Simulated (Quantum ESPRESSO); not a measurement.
# CaSe (Fm-3m): a volume series of phonon spectra, part 2 of 8

Which modes of CaSe drive its thermal expansion?

Measurements to reproduce:
- heat capacity C_P per formula unit 48.1 J/mol/K near room temperature (given in “High-Throughput Prediction of Finite-Temperature Properties using the Quasi-Harmonic Approximation”, 2016, arXiv:1603.06924)

Quantum ESPRESSO 7.5; DFT LDA, scalar-relativistic, plane waves, GBRV ultrasoft pseudopotentials.

So far. Step 2 (A first coarse run): The start is under -3.1 GPa at this level and looks like an insulator or semiconductor on this mesh.

The database entry behind the starting cell differs from later determinations by our own check (0.1 to 0.3 % short, probably kX units), so it need not match the best structure at ambient conditions.

## 3. Relaxation

Phonons are second derivatives about a minimum, so cell and atoms are relaxed first, inside the symmetry of the start.

Contents of relax.in:

```
 &control
    calculation='vc-relax',
    prefix='x',
    outdir='./tmp',
    pseudo_dir='./pseudo',
    tprnfor=.true.,
    tstress=.true.,
    forc_conv_thr=2.0d-05,
    etot_conv_thr=1.0d-07,
    nstep=40,
 /
 &system
    ibrav=0,
    nat=2,
    ntyp=2,
    ecutwfc=40.0,
    ecutrho=240.0,
    occupations='fixed',
    nbnd=10,
 /
 &electrons
    conv_thr=1.0d-11,
    mixing_beta=0.7,
    electron_maxstep=100,
 /
 &ions
 /
 &cell
    press_conv_thr=0.1,
 /
ATOMIC_SPECIES
 Ca     40.0780  Ca.upf
 Se     78.9710  Se.upf
CELL_PARAMETERS angstrom
     0.000000000    2.956000000    2.956000000
     2.956000000    0.000000000    2.956000000
     2.956000000    2.956000000    0.000000000
ATOMIC_POSITIONS crystal
 Ca     0.000000000   0.000000000   0.000000000
 Se     0.500000000   0.500000000   0.500000000
K_POINTS automatic
 8 8 8 0 0 0
```

Command:

```
> OMP_NUM_THREADS=1 mpirun -n 4 pw.x -nk 4 -in relax.in > relax.out
```

Output:

```text
[banner, memory and clock lines left out]
Program PWSCF v.7.5

     Message from routine setup:
     using ibrav=0 with symmetry is DISCOURAGED, use correct ibrav instead

     G-vector sticks info

     bravais-lattice index     =            0
     lattice parameter (alat)  =       7.8998  a.u.
     unit-cell volume          =     348.6100 (a.u.)^3
     number of atoms/cell      =            2
     number of atomic types    =            2
     number of electrons       =        16.00
     number of Kohn-Sham states=           10
     kinetic-energy cutoff     =      40.0000  Ry
     charge density cutoff     =     240.0000  Ry
     scf convergence threshold =      1.0E-11
     mixing beta               =       0.7000
     number of iterations used =            8  plain     mixing
     energy convergence thresh.=      1.0E-07
     force convergence thresh. =      2.0E-05
     press convergence thresh. =      1.0E-01
     Exchange-correlation= SLA  PZ   NOGX NOGC
                           (   1   1   0   0   0   0   0)
     nstep                     =           40

     celldm(1)=   7.899840  celldm(2)=   0.000000  celldm(3)=   0.000000
     celldm(4)=   0.000000  celldm(5)=   0.000000  celldm(6)=   0.000000

     crystal axes: (cart. coord. in units of alat)
               a(1) = (   0.000000   0.707107   0.707107 )
               a(2) = (   0.707107   0.000000   0.707107 )
               a(3) = (   0.707107   0.707107   0.000000 )

     reciprocal axes: (cart. coord. in units 2 pi/alat)
               b(1) = ( -0.707107  0.707107  0.707107 )
               b(2) = (  0.707107 -0.707107  0.707107 )
               b(3) = (  0.707107  0.707107 -0.707107 )

     PseudoPot. # 1 for Ca read from file:
     ./pseudo/Ca.upf
     Pseudo is Ultrasoft + core correction, Zval = 10.0
     Using radial grid of  845 points,  6 beta functions with:
                l(1) =   0
                l(2) =   0
                l(3) =   1
                l(4) =   1
                l(5) =   2
                l(6) =   2
     Q(r) pseudized with  8 coefficients,  rinner =    1.500   1.500   1.500
                                                       1.500   1.500

     PseudoPot. # 2 for Se read from file:
     ./pseudo/Se.upf
     Pseudo is Ultrasoft + core correction, Zval =  6.0
     Using radial grid of  877 points,  6 beta functions with:
                l(1) =   0
                l(2) =   0
                l(3) =   1
                l(4) =   1
                l(5) =   2
                l(6) =   2
     Q(r) pseudized with  8 coefficients,  rinner =    1.300   1.300   1.300
                                                       1.300   1.300

     atomic species   valence    mass     pseudopotential
     Ca               10.00    40.07800     Ca( 1.00)
     Se                6.00    78.97100     Se( 1.00)

     48 Sym. Ops., with inversion, found

   Cartesian axes

     site n.     atom                  positions (alat units)
         1        Ca     tau(   1) = (   0.0000000   0.0000000   0.0000000  )
         2        Se     tau(   2) = (   0.7071068   0.7071068   0.7071068  )

     number of k points=    29
                       cart. coord. in units 2pi/alat
        k(    1) = (   0.0000000   0.0000000   0.0000000), wk =   0.0039062
        k(    2) = (   0.0883883   0.0883883  -0.0883883), wk =   0.0312500
        k(    3) = (   0.1767767   0.1767767  -0.1767767), wk =   0.0312500
        k(    4) = (   0.2651650   0.2651650  -0.2651650), wk =   0.0312500
        k(    5) = (  -0.3535534  -0.3535534   0.3535534), wk =   0.0156250
        k(    6) = (   0.1767767   0.0000000   0.0000000), wk =   0.0234375
        k(    7) = (   0.2651650   0.0883883  -0.0883883), wk =   0.0937500
        k(    8) = (   0.3535534   0.1767767  -0.1767767), wk =   0.0937500
        k(    9) = (  -0.2651650  -0.4419417   0.4419417), wk =   0.0937500
        k(   10) = (  -0.1767767  -0.3535534   0.3535534), wk =   0.0937500
        k(   11) = (  -0.0883883  -0.2651650   0.2651650), wk =   0.0937500
        k(   12) = (   0.0000000  -0.1767767   0.1767767), wk =   0.0468750
        k(   13) = (   0.3535534   0.0000000   0.0000000), wk =   0.0234375
        k(   14) = (   0.4419417   0.0883883  -0.0883883), wk =   0.0937500
        k(   15) = (  -0.1767767  -0.5303301   0.5303301), wk =   0.0937500
        k(   16) = (  -0.0883883  -0.4419417   0.4419417), wk =   0.0937500
[...]
Dense  grid:    22075 G-vectors     FFT dimensions: (  40,  40,  40)

     Smooth grid:    11935 G-vectors     FFT dimensions: (  32,  32,  32)

     Initial potential from superposition of free atoms

     starting charge      15.9952, renormalised to      16.0000
     Starting wfcs are   14 randomized atomic wfcs

     per-process dynamical memory:    37.9 Mb

     Self-consistent Calculation

     iteration #  1     ecut=    40.00 Ry     beta= 0.70
     Davidson diagonalization with overlap
     ethr =  1.00E-02,  avg # of iterations =  2.1

     Threshold (ethr) on eigenvalues was too large:
     Diagonalizing with lowered threshold

     Davidson diagonalization with overlap
     ethr =  2.99E-04,  avg # of iterations =  2.3

     total energy              =    -118.39193374 Ry
     estimated scf accuracy    <       0.04348757 Ry

     iteration #  2     ecut=    40.00 Ry     beta= 0.70
     Davidson diagonalization with overlap
     ethr =  2.72E-04,  avg # of iterations =  2.6

     total energy              =    -118.40156419 Ry
     estimated scf accuracy    <       0.01103490 Ry

     iteration #  3     ecut=    40.00 Ry     beta= 0.70
     Davidson diagonalization with overlap
     ethr =  6.90E-05,  avg # of iterations =  2.7

     total energy              =    -118.40404561 Ry
     estimated scf accuracy    <       0.00025653 Ry

     iteration #  4     ecut=    40.00 Ry     beta= 0.70
     Davidson diagonalization with overlap
     ethr =  1.60E-06,  avg # of iterations =  7.1

     total energy              =    -118.40408830 Ry
     estimated scf accuracy    <       0.00005292 Ry

     iteration #  5     ecut=    40.00 Ry     beta= 0.70
     Davidson diagonalization with overlap
     ethr =  3.31E-07,  avg # of iterations =  2.6

     total energy              =    -118.40410010 Ry
     estimated scf accuracy    <       0.00000051 Ry

     iteration #  6     ecut=    40.00 Ry     beta= 0.70
     Davidson diagonalization with overlap
     ethr =  3.19E-09,  avg # of iterations = 10.3

     total energy              =    -118.40410356 Ry
     estimated scf accuracy    <       0.00000050 Ry

     iteration #  7     ecut=    40.00 Ry     beta= 0.70
[...]
Using radial grid of  877 points,  6 beta functions with:
                l(1) =   0
                l(2) =   0
                l(3) =   1
                l(4) =   1
                l(5) =   2
                l(6) =   2
     Q(r) pseudized with  8 coefficients,  rinner =    1.300   1.300   1.300
[...]
atomic species   valence    mass     pseudopotential
     Ca               10.00    40.07800     Ca( 1.00)
     Se                6.00    78.97100     Se( 1.00)

     48 Sym. Ops., with inversion, found

   Cartesian axes

     site n.     atom                  positions (alat units)
         1        Ca     tau(   1) = (   0.0000000  -0.0000000  -0.0000000  )
         2        Se     tau(   2) = (   0.6926696   0.6926696   0.6926696  )

     number of k points=    29
                       cart. coord. in units 2pi/alat
[...]
k(   22) = (   0.3609225   0.1804612   0.0000000), wk =   0.0937500
        k(   23) = (  -0.2706918  -0.4511531   0.6316143), wk =   0.1875000
        k(   24) = (  -0.1804612  -0.3609225   0.5413837), wk =   0.0937500
        k(   25) = (  -0.1804612  -0.5413837   0.7218449), wk =   0.0937500
        k(   26) = (  -0.0902306  -0.4511531   0.6316143), wk =   0.1875000
        k(   27) = (   0.0000000  -0.3609225   0.5413837), wk =   0.0937500
        k(   28) = (  -0.7218449   0.1804612   0.0000000), wk =   0.0468750
        k(   29) = (  -0.7218449   0.3609225   0.0000000), wk =   0.0234375

     Dense  grid:    20539 G-vectors     FFT dimensions: (  40,  40,  40)

     Smooth grid:    11191 G-vectors     FFT dimensions: (  32,  32,  32)

     Initial potential from superposition of free atoms

     starting charge      15.9952, renormalised to      16.0000
     Starting wfcs are   14 randomized atomic wfcs

     per-process dynamical memory:    42.3 Mb

     Self-consistent Calculation

[...]
c_bands:  1 eigenvalues not converged
[...]
total energy              =    -118.40638546 Ry
[...]
iteration #  5     ecut=    40.00 Ry     beta= 0.70
     Davidson diagonalization with overlap
     ethr =  1.00E-07,  avg # of iterations =  3.3

     total energy              =    -118.40639019 Ry
     estimated scf accuracy    <       0.00000014 Ry

     iteration #  6     ecut=    40.00 Ry     beta= 0.70
     Davidson diagonalization with overlap
     ethr =  8.63E-10,  avg # of iterations = 11.0

     total energy              =    -118.40639140 Ry
     estimated scf accuracy    <       0.00000002 Ry

     iteration #  7     ecut=    40.00 Ry     beta= 0.70
     Davidson diagonalization with overlap
     ethr =  1.54E-10,  avg # of iterations =  2.5

     total energy              =    -118.40639140 Ry
     estimated scf accuracy    <          8.0E-10 Ry

     iteration #  8     ecut=    40.00 Ry     beta= 0.70
     Davidson diagonalization with overlap
     ethr =  4.98E-12,  avg # of iterations =  7.4

     total energy              =    -118.40639140 Ry
     estimated scf accuracy    <          3.1E-10 Ry

     iteration #  9     ecut=    40.00 Ry     beta= 0.70
     Davidson diagonalization with overlap
     ethr =  1.97E-12,  avg # of iterations =  2.0

     total energy              =    -118.40639140 Ry
     estimated scf accuracy    <          3.8E-11 Ry

     iteration # 10     ecut=    40.00 Ry     beta= 0.70
     Davidson diagonalization with overlap
     ethr =  2.35E-13,  avg # of iterations =  4.5

     total energy              =    -118.40639140 Ry
     estimated scf accuracy    <          1.4E-13 Ry

     iteration # 11     ecut=    40.00 Ry     beta= 0.70
     Davidson diagonalization with overlap
     ethr =  1.00E-13,  avg # of iterations =  1.3

     total energy              =    -118.40639140 Ry
     estimated scf accuracy    <          3.3E-13 Ry

     iteration # 12     ecut=    40.00 Ry     beta= 0.70
     Davidson diagonalization with overlap
     ethr =  1.00E-13,  avg # of iterations =  1.0

     End of self-consistent calculation

          k = 0.0000 0.0000 0.0000 (  1411 PWs)   bands (ev):

[...]
k = 0.0902 0.0902-0.0902 (  1411 PWs)   bands (ev):

[...]
k = 0.1805 0.1805-0.1805 (  1396 PWs)   bands (ev):

[...]
k = 0.2707 0.2707-0.2707 (  1410 PWs)   bands (ev):

[...]
k = 0.1805 0.0000-0.0000 (  1411 PWs)   bands (ev):

[...]
k = 0.2707 0.0902-0.0902 (  1390 PWs)   bands (ev):

[...]
k = 0.3609 0.1805-0.1805 (  1397 PWs)   bands (ev):

[...]
k = 0.0000-0.1805 0.1805 (  1392 PWs)   bands (ev):

[...]
k = 0.3609 0.0000-0.0000 (  1387 PWs)   bands (ev):

[...]
k = 0.4512 0.0902-0.0902 (  1398 PWs)   bands (ev):

[...]
k =-0.1805-0.5414 0.5414 (  1406 PWs)   bands (ev):

[...]
k =-0.0902-0.4512 0.4512 (  1404 PWs)   bands (ev):

[...]
k = 0.0000-0.3609 0.3609 (  1388 PWs)   bands (ev):

[...]
k = 0.5414-0.0000 0.0000 (  1395 PWs)   bands (ev):

[...]
k =-0.0902-0.6316 0.6316 (  1394 PWs)   bands (ev):

[...]
k = 0.0000-0.5414 0.5414 (  1408 PWs)   bands (ev):

[...]
k =-0.7218-0.0000 0.0000 (  1388 PWs)   bands (ev):

[...]
k = 0.3609 0.1805 0.0000 (  1395 PWs)   bands (ev):

   -32.7324 -14.0787 -14.0179 -13.9987  -5.1276   3.9054   5.3715   5.4165
     9.6675  11.1363

          k =-0.2707-0.4512 0.6316 (  1400 PWs)   bands (ev):

   -32.7295 -14.1071 -14.0299 -14.0054  -4.9362   3.5022   4.8489   5.1517
    10.1890  11.6715

          k =-0.1805-0.3609 0.5414 (  1408 PWs)   bands (ev):

   -32.7283 -14.1194 -14.0323 -14.0099  -4.8541   3.3490   4.6405   5.0532
    10.8416  11.1291

          k =-0.1805-0.5414 0.7218 (  1387 PWs)   bands (ev):

   -32.7283 -14.0941 -14.0354 -14.0225  -4.9746   3.7112   5.0566   5.1471
     9.2037  11.5409

          k =-0.0902-0.4512 0.6316 (  1402 PWs)   bands (ev):

   -32.7271 -14.0904 -14.0549 -14.0262  -4.8952   3.8558   4.4423   4.9841
     9.9471  11.5485

          k = 0.0000-0.3609 0.5414 (  1400 PWs)   bands (ev):

   -32.7276 -14.0922 -14.0588 -14.0167  -4.8783   3.7365   4.4082   4.9798
    10.8670  10.9207

          k =-0.7218 0.1805 0.0000 (  1400 PWs)   bands (ev):

   -32.7266 -14.0919 -14.0427 -14.0379  -4.9468   3.8685   4.9558   4.9770
     9.0382  11.5978

          k =-0.7218 0.3609 0.0000 (  1424 PWs)   bands (ev):

   -32.7266 -14.0673 -14.0673 -14.0432  -4.8872   4.2860   4.2860   4.5868
    10.7483  10.7483

     highest occupied, lowest unoccupied level (ev):     6.4419    8.1476

!    total energy              =    -118.40639140 Ry
     estimated scf accuracy    <          2.9E-14 Ry

     The total energy is the sum of the following terms:
     one-electron contribution =     -27.07537774 Ry
     hartree contribution      =      18.79691409 Ry
     xc contribution           =     -41.20320770 Ry
     ewald contribution        =     -68.92472005 Ry

     convergence has been achieved in  12 iterations

     Forces acting on atoms (cartesian axes, Ry/au):

     atom    1 type  1   force =     0.00000000   -0.00000000   -0.00000000
     atom    2 type  2   force =    -0.00000000    0.00000000    0.00000000

     Total force =     0.000000     Total SCF correction =     0.000000

     Computing stress (Cartesian axis) and pressure

          total   stress  (Ry/bohr**3)                   (kbar)     P=       -0.05
  -0.00000032  -0.00000000  -0.00000000           -0.05       -0.00       -0.00
  -0.00000000  -0.00000032   0.00000000           -0.00       -0.05        0.00
  -0.00000000   0.00000000  -0.00000032           -0.00        0.00       -0.05

     XML data file, charge density, pseudopotentials, collected wavefunctions
```

It took 19 s on 4 MPI ranks of Arm Neoverse V1, shared host; 75 s of CPU time.

Step by step:

| step | energy less that of the first step (eV) | largest force (eV/Å) | volume (Å³) |
| --- | --- | --- | --- |
| 1 | 0.0000 | 0.0000 | 51.66 |
| 2 | -0.0141 | 0.0000 | 50.84 |
| 3 | -0.0277 | 0.0000 | 49.62 |
| 4 | -0.0316 | 0.0000 | 48.48 |
| 5 | -0.0316 | 0.0000 | 48.56 |
| 6 | -0.0316 | 0.0000 | 48.56 |
| 7 | -0.0311 | 0.0000 | 48.56 |

| conventional cell, symmetrised | before | after | change |
| --- | --- | --- | --- |
| a (Å) | 5.912 | 5.791 | -2.0 % |
| b (Å) | 5.912 | 5.791 | -2.0 % |
| c (Å) | 5.912 | 5.791 | -2.0 % |
| volume (Å³/atom) | 25.83 | 24.28 | -6.0 % |

The relaxed structure:

```cif
data_structure
_symmetry_space_group_name_H-M 'P 1'
_symmetry_Int_Tables_number 1
_cell_length_a 4.0951
_cell_length_b 4.0951
_cell_length_c 4.0951
_cell_angle_alpha 60.000
_cell_angle_beta 60.000
_cell_angle_gamma 60.000
_cell_volume 48.56
loop_
_atom_site_label
_atom_site_type_symbol
_atom_site_fract_x
_atom_site_fract_y
_atom_site_fract_z
_atom_site_occupancy
Ca1 Ca 0.00000 0.00000 0.00000 1
Se2 Se 0.50000 0.50000 0.50000 1
```

Numbers from this step:

| Property | Result |
| --- | --- |
| volume per atom | 24.28 Å³ |
| pressure | -0.005 GPa |
| gap on the k-mesh | 1.706 eV |

After the last step pw.x solved the final cell once more on a basis chosen for it, which moves the energy without moving the atoms.

[end of part 2 of 8]

[Logs are printed without paths, hosts, clocks, repeated set-up lines and the standing remarks that a program may print on its own settings, such as how far it seeks lower states.]

[Hosts, paths, dates, database ids (printed as entryN), source tags and the programs' standing remarks are cut or masked in the printed files.]

[A step with changed settings may run another functional than the one named; its input shows which.]

[Of the runs on displaced cells, only some may be shown.]
